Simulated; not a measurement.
## Which way do the moments of FeI2 point?

Aim: the direction that the moments of FeI2 prefer, and how far the answer is converged.

Main program and level: unnamed code; PBEsol with U = 4.5 eV on Fe d; plane-wave spin-polarised DFT, collinear, default PAW files, self-consistent single point.

This is a report of a sequence of runs, with most program output left out.

The database entry behind the starting cell has ideal inner coordinates that were not refined, so it need not match the best structure at ambient conditions.

**1. Set-up**

Symmetry: P-3m1, No. 164, trigonal system. Conventional cell: a = 4.040 Å, b = 4.040 Å, c = 6.750 Å, α = 90.00°, β = 90.00°, γ = 120.00°. Nearest to Fe lie 6 I at 2.88 Å. Nearest to I lie 3 Fe at 2.88 Å. Farther neighbours and most contacts between anions are not listed.

As a file:

```cif
data_structure
_symmetry_space_group_name_H-M 'P-3m1'
_symmetry_Int_Tables_number 164
_cell_length_a 4.0400
_cell_length_b 4.0400
_cell_length_c 6.7500
_cell_angle_alpha 90.000
_cell_angle_beta 90.000
_cell_angle_gamma 120.000
_cell_volume 95.41
loop_
_atom_site_label
_atom_site_type_symbol
_atom_site_symmetry_multiplicity
_atom_site_Wyckoff_symbol
_atom_site_fract_x
_atom_site_fract_y
_atom_site_fract_z
_atom_site_occupancy
Fe1 Fe 1 a 0.00000 0.00000 0.00000 1
I1 I 2 d 0.66667 0.33333 0.25000 1
```

**2. Self-consistent state**

The anisotropy is taken about the antiferromagnetic state from the start «antiferro q=(0,1/2,0) +−», the lowest with moments of 2 typed orders that finished; other orders were not tried. Wavevectors q are in fractions of the reciprocal vectors of the smallest cell of the crystal, not of the conventional one.

Input file input.yaml:

```yaml
crystal:
  lattice:
    - [4.04, 0.0, 0.0]
    - [-4.04, 6.9974852626, 0.0]
    - [0.0, 0.0, 6.75]
  atoms:
    - { symbol: Fe, position: [0.0, 0.0, 0.0], spin: 4.0 }
    - { symbol: Fe, position: [0.0, 0.5, 0.0], spin: -4.0 }
    - { symbol: I, position: [0.3333333333, 0.3333333334, 0.25] }
    - { symbol: I, position: [0.3333333333, 0.8333333333, 0.25] }
    - { symbol: I, position: [0.6666666667, 0.1666666666, 0.75] }
    - { symbol: I, position: [0.6666666667, 0.6666666666, 0.75] }
magnetization:
  spin_polarized: true
kpoints:
  mp_grid: { grid: [6, 3, 4] }
hamiltonian:
  xc: pbesol
  hubbard:
    occupation_matrices:
      a0_more:
        matrix:
          - [0.998, 0.0, 0.0, 0.0, 0.0]
          - [0.0, 0.9979, 0.0, 0.0002, 0.0]
          - [0.0, 0.0, 0.9979, 0.0002, 0.0002]
          - [0.0, 0.0002, 0.0002, 0.9974, -0.0003]
          - [0.0, 0.0, 0.0002, -0.0003, 0.9977]
      a0_less:
        matrix:
          - [0.0222, 0.0057, -0.0033, -0.0018, 0.0031]
          - [0.0057, 0.1822, 0.1315, -0.183, -0.0622]
          - [-0.0033, 0.1315, 0.334, -0.2735, -0.183]
          - [-0.0018, -0.183, -0.2735, 0.565, 0.3014]
          - [0.0031, -0.0622, -0.183, 0.3014, 0.217]
    sites:
      - { site: 0, l: d, u_eff: 4.5, starting_ns: [{ spin: up, occupation_matrix: a0_more }, { spin: down, occupation_matrix: a0_less }] }
      - { site: 1, l: d, u_eff: 4.5, starting_ns: [{ spin: up, occupation_matrix: a0_less }, { spin: down, occupation_matrix: a0_more }] }
scf:
  occupations: { method: fermi_dirac, width: 0.1 }
  lower_state_search: "off"
checkpoint:
  write: ground.run
  compress: false
  write_wavefunctions: false
  write_every: 100000
```

Run with:

```
$ dft run input.yaml --threads 4 --pin off --max-ram 8192MiB --backend cpu --events-out ev --progress --plain --runs-dir out
```

Wall time 40 s (4 threads of Arm Neoverse N1, shared host); peak memory 1.1 GiB; 2.6 min of CPU time.

Site moment by atom:

```csv
atom,site moment (μB)
Fe1,3.65
Fe2,-3.65
I3,-0.02
I4,0.02
I5,0.02
I6,-0.02
```

**3. Anisotropy on a 6×3×4 mesh**

Without spin–orbit coupling the computed energy does not depend on the moments' direction. This run adds it in second variation and turns the moments along several directions.

Input file input.yaml:

```yaml
crystal:
  lattice:
    - [4.04, 0.0, 0.0]
    - [-4.04, 6.9974852626, 0.0]
    - [0.0, 0.0, 6.75]
  atoms:
    - { symbol: Fe, position: [0.0, 0.0, 0.0], spin: 3.6 }
    - { symbol: Fe, position: [0.0, 0.5, 0.0], spin: -3.6 }
    - { symbol: I, position: [0.3333333333, 0.3333333334, 0.25] }
    - { symbol: I, position: [0.3333333333, 0.8333333333, 0.25] }
    - { symbol: I, position: [0.6666666667, 0.1666666666, 0.75] }
    - { symbol: I, position: [0.6666666667, 0.6666666666, 0.75] }
magnetization:
  spin_polarized: true
kpoints:
  mp_grid: { grid: [6, 3, 4] }
hamiltonian:
  xc: pbesol
  hubbard:
    sites: [{ species: Fe, l: d, u_eff: 4.5, starting_ns: occupation_matrices }]
scf:
  occupations: { method: fermi_dirac, width: 0.1 }
  lower_state_search: "off"
output:
  eigenstates:
    nscf_kmesh: { grid: [6, 3, 4] }
    top_band: c100
    magnetocrystalline_anisotropy: {}
checkpoint:
  read: ground.run
```

It took 3.6 min on 4 threads; peak memory 1.7 GiB.

This step gave:

```
free energy                     : -38624.7918 eV
gap by band count               : 2.125 eV
symmetry operations             : 2
final state                     : antiferromagnetic
electrons in the Hubbard shells : 6.314, 6.314 electrons
kernel scale                    : 1.014
Goldstone residual              : 0.008332
```

Force theorem, second variation; meV a cell from the first direction. Anisotropy, by row:

```
      x        y        z  energy (meV)  energy tetrahedra (meV)  beyond first order (meV)  on atom Fe1 (meV)  on atom Fe2 (meV)  on atom I3 (meV)  on atom I4 (meV)  on atom I5 (meV)
      1        0        0             0                        0                     1.197                  0                  0                 0                 0                 0
      0        1        0          2.76                     2.76                   0.07226              1.235              1.235            0.3566            0.3566            0.3566
      0        0        1       -0.5157                  -0.5163                     2.998            -0.7117            -0.7117            0.0143            0.0143            0.0143
 0.7071   0.7071        0         3.348                    3.348                   0.01455              1.626              1.626            0.3305            0.3305            0.3305
 0.7071  -0.7071        0       -0.1913                  -0.1911                     1.864             -0.378             -0.378           0.02776           0.02776           0.02776
      0   0.7071   0.7071         1.436                    1.436                     1.644             0.3456             0.3456            0.2432            0.2432            0.2432
      0   0.7071  -0.7071        0.2149                   0.2149                    0.2223             0.1602             0.1602            0.1187            0.1187            0.1187
 0.7071        0   0.7071        -1.083                   -1.083                    0.1208            -0.4822            -0.4822           0.02673           0.02673           0.02673
-0.7071        0   0.7071        0.6113                   0.6104                     5.234            -0.2286            -0.2286            -0.027            -0.027            -0.027
   0.36     0.48      0.8        0.6692                   0.6694                    0.6988             0.1628             0.1628            0.2052            0.2052            0.2052
```

Energies count from the first direction. A cell here is the cell of the run, with 6 atoms. «Beyond first order» is the run's estimate of what its approximation leaves out. The last columns give the parts found on single atoms (the first five of 6), which need not add up to the whole.

The directions spread over 4.43 meV a cell, the easiest of those tried, (0.71, 0.00, 0.71), lying 45° from the conventional c axis. The largest of the run's measures of uncertainty (scatter between sub-meshes where computed, gap between the sums, terms beyond first order) is 5.23 meV.

**4. Anisotropy on a 10×5×6 mesh**

Differences of this size are sensitive to the sampling, so the pass is repeated on another mesh.

input.yaml, as its differences from that of step 3:

```diff
@@ -25,3 +25,3 @@
   eigenstates:
-    nscf_kmesh: { grid: [6, 3, 4] }
+    nscf_kmesh: { grid: [10, 5, 6] }
     top_band: c100
```

Run time: 7.6 min. Hardware: 4 threads; peak memory 4.2 GiB; 30 min of CPU time.

Read from the output:

- free energy: -38624.7918 eV
- gap by band count: 2.125 eV
- symmetry operations: 2
- final state: antiferromagnetic
- electrons in the Hubbard shells: 6.314, 6.314 electrons
- kernel scale: 1.014
- Goldstone residual: 0.008365

Force theorem, second variation; meV a cell from the first direction. Anisotropy, by row:

```csv
x,y,z,energy (meV),energy tetrahedra (meV),beyond first order (meV),on atom Fe1 (meV),on atom Fe2 (meV),on atom I3 (meV),on atom I4 (meV),on atom I5 (meV)
1,0,0,0,0,1.191,0,0,0,0,0
0,1,0,2.747,2.747,0.07262,1.233,1.233,0.3526,0.3526,0.3526
0,0,1,-0.519,-0.5195,3.007,-0.7165,-0.7165,0.01323,0.01323,0.01323
0.7071,0.7071,0,3.344,3.345,0.01452,1.625,1.625,0.329,0.329,0.329
0.7071,-0.7071,0,-0.1998,-0.1997,1.86,-0.3784,-0.3784,0.02525,0.02525,0.02525
0,0.7071,0.7071,1.418,1.418,1.652,0.3426,0.3426,0.2373,0.2373,0.2373
0,0.7071,-0.7071,0.2144,0.2144,0.2225,0.1564,0.1564,0.1193,0.1193,0.1193
0.7071,0,0.7071,-1.09,-1.09,0.1213,-0.4866,-0.4866,0.02587,0.02587,0.02587
-0.7071,0,0.7071,0.6131,0.6123,5.227,-0.2291,-0.2291,-0.0271,-0.0271,-0.0271
0.36,0.48,0.8,0.6535,0.6536,0.7036,0.1582,0.1582,0.201,0.201,0.201
```

The directions spread over 4.43 meV a cell, the easiest of those tried, (0.71, 0.00, 0.71), lying 45° from the conventional c axis. The largest of the run's measures of uncertainty (scatter between sub-meshes where computed, gap between the sums, terms beyond first order) is 5.23 meV.

**5. Convergence**

| mesh | range of energies (meV a cell) | easiest, from c (°) | time |
| --- | --- | --- | --- |
| 6×3×4 | 4.43 | 45 | 3.6 min |
| 10×5×6 | 4.43 | 45 | 7.6 min |

**6. Summary of results**

| Property | Result |
| --- | --- |
| spread of the directions' energies | 4.43 meV a cell |
| largest measure of uncertainty | 5.23 meV |

**Reading.** The easy direction is not determined: the directions spread over 4.43 meV a cell, while its error estimate, its scatter between sub-meshes or the gap between its two sums reaches 5.23 meV. Between the last two meshes the direction of the smeared sum stays and the size goes from 4.43 to 4.43 meV. The run's own quadratic fit puts the easiest axis at (-0.68, 0.35, -0.65), 50° from c, and the hardest at (0.43, 0.90, 0.04), 5.36 meV higher.

Caveats: The dipole–dipole energy is not included. The cell is a database entry; whether it is the phase that this substance takes at low temperature was not checked, so the results belong to this structure alone. The program's own search for lower states was off in the run that this rests on.

[Logs and program files are shortened in this print: banners, set-up blocks, solver, clock and traceback lines can be left out without a mark of their own.]

[Logs are printed without paths, hosts, clocks, repeated set-up lines and the standing remarks that a program may print on its own settings, such as how far it seeks lower states.]

[Hosts, paths, dates, database ids (printed as entryN), source tags and the programs' standing remarks are cut or masked in the printed files.]

[Where a cell is said to come from a database of computed structures, the database is the Materials Project.]
